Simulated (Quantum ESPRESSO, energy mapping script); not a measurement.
**CuF2 monolayer: exchange couplings from total energies**

Aim: the exchange couplings of CuF2 monolayer from the energies of a few collinear orders, and the ordering temperature that they give.

Main program and level: Quantum ESPRESSO 7.5; LDA with U = 9 eV on Cu d, ortho-atomic projectors; plane waves, U on orthogonalised atomic orbitals unless named otherwise, collinear spin, no spin–orbit coupling.

## (1) The starting structure

The cell holds 3 atoms: 1 Cu and 2 F. Its edges and angles: a = 3.733 Å, b = 3.733 Å, c = 15.000 Å, α = 90.0°, β = 90.0°, γ = 90.0°. It derives from CuF2. one layer cut from the bulk crystal, unrelaxed, 15 A of vacuum. Vacuum lies along c.

As a file:

```cif
data_structure
_symmetry_space_group_name_H-M 'P 1'
_symmetry_Int_Tables_number 1
_cell_length_a 3.7328
_cell_length_b 3.7328
_cell_length_c 15.0000
_cell_angle_alpha 90.000
_cell_angle_beta 90.000
_cell_angle_gamma 90.000
_cell_volume 209.01
loop_
_atom_site_label
_atom_site_type_symbol
_atom_site_fract_x
_atom_site_fract_y
_atom_site_fract_z
_atom_site_occupancy
Cu1 Cu 0.00000 0.00000 0.50000 1
F2 F 0.50000 0.00000 0.50000 1
F3 F 0.00000 0.50000 0.50000 1
```

The cell comes from a database of computed structures, and need not be the one that the compound takes in experiment.

The U corrects the self-interaction that lets semilocal functionals spread d and f electrons too far. Its value here is typed, not computed. These runs use Quantum ESPRESSO.

## (2) Order 1: parallel, cell A of 6 atoms

The parallel order is the zero of energy for this cell and mesh.

The potential files are GBRV's for LDA; pw.x takes the functional from them.

The input, pw.in:

```
&control
  calculation = 'scf'
  prefix = 'pw'
  outdir = './tmp/'
  pseudo_dir = './pseudo/'
  verbosity = 'low'
/
&system
  ibrav = 0
  nat = 6
  ntyp = 2
  ecutwfc = 45
  ecutrho = 360
  nbnd = 47
  occupations = 'smearing'
  smearing = 'fd'
  degauss = 0.00367493
  nspin = 2
  starting_magnetization(1) = 0.0526
/
&electrons
  conv_thr = 1.5e-08
  electron_maxstep = 120
  mixing_beta = 0.3
  mixing_mode = 'plain'
/
ATOMIC_SPECIES
  Cu 63.5460 Cu.upf
  F 18.9984 F.upf
CELL_PARAMETERS angstrom
  3.73279800 0.00000000 0.00000000
  0.00000000 7.46559600 0.00000000
  0.00000000 0.00000000 15.00000000
ATOMIC_POSITIONS crystal
  Cu 0.00000000 0.00000000 0.50000000
  Cu 0.00000000 0.50000000 0.50000000
  F 0.50000000 0.00000000 0.50000000
  F 0.50000000 0.50000000 0.50000000
  F 0.00000000 0.25000000 0.50000000
  F 0.00000000 0.75000000 0.50000000
K_POINTS automatic
  7 4 1 0 0 0
HUBBARD {ortho-atomic}
U Cu-3d 9
```

Command:

```
> OMP_NUM_THREADS=1 mpirun -n 4 pw.x -nk 4 -in pw.in > pw.out
```

Output:

```text
Program PWSCF v.7.5 starts
[...]
unit-cell volume          =    2820.8944 (a.u.)^3
     number of atoms/cell      =            6
[...]
number of electrons       =        66.00
     number of Kohn-Sham states=           47
     kinetic-energy cutoff     =      45.0000  Ry
     charge density cutoff     =     360.0000  Ry
     scf convergence threshold =      1.5E-08
[...]
Exchange-correlation=  SLA  PZ   NOGX NOGC
[...]
Hubbard projectors: ortho-atomic
     Hubbard parameters of DFT+U (Dudarev formulation) in eV:
[...]
atomic species   magnetization
[...]
8 Sym. Ops., with inversion, found
[...]
number of k points=    12  Fermi-Dirac smearing, width (Ry)=  0.0037
[...]
Number of occupied Hubbard levels =   16.0000
     Atomic wfc used for Hubbard projectors are orthogonalized
[...]
iteration #  1     ecut=    45.00 Ry     beta= 0.30
[...]
Number of occupied Hubbard levels =   17.9614
[...]
total energy              =   -1000.78983368 Ry
     estimated scf accuracy    <       0.73853301 Ry
     total magnetization       =     2.00 Bohr mag/cell
     absolute magnetization    =     2.30 Bohr mag/cell
     iteration #  2     ecut=    45.00 Ry     beta= 0.30
[...]
total energy              =   -1001.00500696 Ry
     estimated scf accuracy    <       0.08354809 Ry
     total magnetization       =     2.00 Bohr mag/cell
     absolute magnetization    =     2.07 Bohr mag/cell
     iteration #  3     ecut=    45.00 Ry     beta= 0.30
[...]
total energy              =   -1001.00893237 Ry
     estimated scf accuracy    <       0.04130230 Ry
     total magnetization       =     2.00 Bohr mag/cell
     absolute magnetization    =     2.07 Bohr mag/cell
[...]
total energy              =   -1001.01225155 Ry
     estimated scf accuracy    <       0.00007808 Ry
     total magnetization       =     2.00 Bohr mag/cell
     absolute magnetization    =     2.10 Bohr mag/cell
     iteration #  8     ecut=    45.00 Ry     beta= 0.30
[...]
total energy              =   -1001.01226881 Ry
     estimated scf accuracy    <       0.00001005 Ry
     total magnetization       =     2.00 Bohr mag/cell
     absolute magnetization    =     2.10 Bohr mag/cell
     iteration #  9     ecut=    45.00 Ry     beta= 0.30
```

Run time: 60 s. Hardware: 4 MPI ranks of Arm Neoverse V2, shared host; peak memory 1.5 GiB.

The run was stopped unfinished when the time set aside for it ran out, so what it printed is not taken as a result.

## (3) Order 2: parallel, cell B of 6 atoms

A new cell needs its own zero of energy.

pw.in, as its differences from that of step 2:

```diff
@@ -30,3 +30,3 @@
 CELL_PARAMETERS angstrom
-  3.73279800 0.00000000 0.00000000
+  3.73279800 3.73279800 0.00000000
   0.00000000 7.46559600 0.00000000
@@ -36,4 +36,4 @@
   Cu 0.00000000 0.50000000 0.50000000
-  F 0.50000000 0.00000000 0.50000000
-  F 0.50000000 0.50000000 0.50000000
+  F 0.50000000 0.75000000 0.50000000
+  F 0.50000000 0.25000000 0.50000000
   F 0.00000000 0.25000000 0.50000000
@@ -41,3 +41,3 @@
 K_POINTS automatic
-  7 4 1 0 0 0
+  7 7 1 0 0 0
 HUBBARD {ortho-atomic}
```

Output:

```text
Program PWSCF v.7.5 starts
[...]
unit-cell volume          =    2820.8944 (a.u.)^3
     number of atoms/cell      =            6
[...]
number of electrons       =        66.00
     number of Kohn-Sham states=           47
     kinetic-energy cutoff     =      45.0000  Ry
     charge density cutoff     =     360.0000  Ry
     scf convergence threshold =      1.5E-08
[...]
Exchange-correlation=  SLA  PZ   NOGX NOGC
[...]
Hubbard projectors: ortho-atomic
     Hubbard parameters of DFT+U (Dudarev formulation) in eV:
[...]
atomic species   magnetization
[...]
16 Sym. Ops., with inversion, found
[...]
number of k points=    10  Fermi-Dirac smearing, width (Ry)=  0.0037
[...]
Number of occupied Hubbard levels =   16.0000
     Atomic wfc used for Hubbard projectors are orthogonalized
[...]
iteration #  1     ecut=    45.00 Ry     beta= 0.30
[...]
Number of occupied Hubbard levels =   17.9645
[...]
total energy              =   -1000.79135794 Ry
     estimated scf accuracy    <       0.72955241 Ry
     total magnetization       =     2.00 Bohr mag/cell
     absolute magnetization    =     2.29 Bohr mag/cell
     iteration #  2     ecut=    45.00 Ry     beta= 0.30
[...]
total energy              =   -1001.00444145 Ry
     estimated scf accuracy    <       0.08423305 Ry
     total magnetization       =     2.00 Bohr mag/cell
     absolute magnetization    =     2.08 Bohr mag/cell
     iteration #  3     ecut=    45.00 Ry     beta= 0.30
[...]
total energy              =   -1001.00876178 Ry
     estimated scf accuracy    <       0.04134307 Ry
     total magnetization       =     2.00 Bohr mag/cell
     absolute magnetization    =     2.08 Bohr mag/cell
[...]
total energy              =   -1001.01266186 Ry
     estimated scf accuracy    <       0.01063375 Ry
     total magnetization       =     2.00 Bohr mag/cell
     absolute magnetization    =     2.09 Bohr mag/cell
[...]
total energy              =   -1001.01122464 Ry
     estimated scf accuracy    <       0.00501063 Ry
     total magnetization       =     2.00 Bohr mag/cell
     absolute magnetization    =     2.10 Bohr mag/cell
[...]
total energy              =   -1001.01220800 Ry
     estimated scf accuracy    <       0.00013597 Ry
     total magnetization       =     2.00 Bohr mag/cell
     absolute magnetization    =     2.10 Bohr mag/cell
     iteration #  7     ecut=    45.00 Ry     beta= 0.30
[...]
total energy              =   -1001.01225180 Ry
     estimated scf accuracy    <       0.00009134 Ry
     total magnetization       =     2.00 Bohr mag/cell
     absolute magnetization    =     2.10 Bohr mag/cell
     iteration #  8     ecut=    45.00 Ry     beta= 0.30
```

Elapsed: 60 s, on 4 MPI ranks; peak memory 1.5 GiB.

The run was stopped unfinished when the time set aside for it ran out, so what it printed is not taken as a result.

## (4) Run 3 (parallel; cell C, 9 atoms)

A new cell needs its own zero of energy.

The input, pw.in:

```
&control
  calculation = 'scf'
  prefix = 'pw'
  outdir = './tmp/'
  pseudo_dir = './pseudo/'
  verbosity = 'low'
/
&system
  ibrav = 0
  nat = 9
  ntyp = 2
  ecutwfc = 45
  ecutrho = 360
  nbnd = 68
  occupations = 'smearing'
  smearing = 'fd'
  degauss = 0.00367493
  nspin = 2
  starting_magnetization(1) = 0.0526
/
&electrons
  conv_thr = 2.2e-08
  electron_maxstep = 120
  mixing_beta = 0.3
  mixing_mode = 'plain'
/
ATOMIC_SPECIES
  Cu 63.5460 Cu.upf
  F 18.9984 F.upf
CELL_PARAMETERS angstrom
  3.73279800 3.73279800 0.00000000
  0.00000000 11.19839400 0.00000000
  0.00000000 0.00000000 15.00000000
ATOMIC_POSITIONS crystal
  Cu 0.00000000 0.00000000 0.50000000
  Cu 0.00000000 0.33333333 0.50000000
  Cu 0.00000000 0.66666667 0.50000000
  F 0.50000000 0.83333333 0.50000000
  F 0.50000000 0.16666667 0.50000000
  F 0.50000000 0.50000000 0.50000000
  F 0.00000000 0.16666667 0.50000000
  F 0.00000000 0.50000000 0.50000000
  F 0.00000000 0.83333333 0.50000000
K_POINTS automatic
  9 3 1 0 0 0
HUBBARD {ortho-atomic}
U Cu-3d 9
```

Output:

```text
Program PWSCF v.7.5 starts
[...]
unit-cell volume          =    4231.3416 (a.u.)^3
     number of atoms/cell      =            9
[...]
number of electrons       =        99.00
     number of Kohn-Sham states=           68
     kinetic-energy cutoff     =      45.0000  Ry
     charge density cutoff     =     360.0000  Ry
     scf convergence threshold =      2.2E-08
[...]
Exchange-correlation=  SLA  PZ   NOGX NOGC
[...]
total energy              =   -1501.20007173 Ry
     estimated scf accuracy    <       1.07540019 Ry
     total magnetization       =     3.00 Bohr mag/cell
     absolute magnetization    =     3.45 Bohr mag/cell
     iteration #  2     ecut=    45.00 Ry     beta= 0.30
[...]
total energy              =   -1501.50638941 Ry
     estimated scf accuracy    <       0.12649927 Ry
     total magnetization       =     3.00 Bohr mag/cell
     absolute magnetization    =     3.12 Bohr mag/cell
     iteration #  3     ecut=    45.00 Ry     beta= 0.30
```

Run time: 46 s. Hardware: 4 MPI ranks; peak memory 3.5 GiB.

The run was stopped unfinished when the time set aside for it ran out, so what it printed is not taken as a result.

## (5) From energies to couplings

Each energy difference is a sum of couplings weighted by the pairs that the order reverses. A few near shells are fitted to the differences by least squares. Energies are those extrapolated to zero occupation width, not the free energies F.

No pair of orders in one cell converged with its signs kept, so no coupling can be fitted.

## (6) Outcome

```
couplings : not obtained
```

**Reading.** The runs did not converge or finish, so there are no energies to compare.

[Logs and program files are shortened in this print: banners, set-up blocks, solver, clock and traceback lines can be left out without a mark of their own.]

[Logs are printed without paths, hosts, clocks, repeated set-up lines and the standing remarks that a program may print on its own settings, such as how far it seeks lower states.]

[Hosts, paths, dates, database ids (printed as entryN), source tags and the programs' standing remarks are cut or masked in the printed files.]

[Where a cell is said to come from a database of computed structures, the database is the Materials Project.]
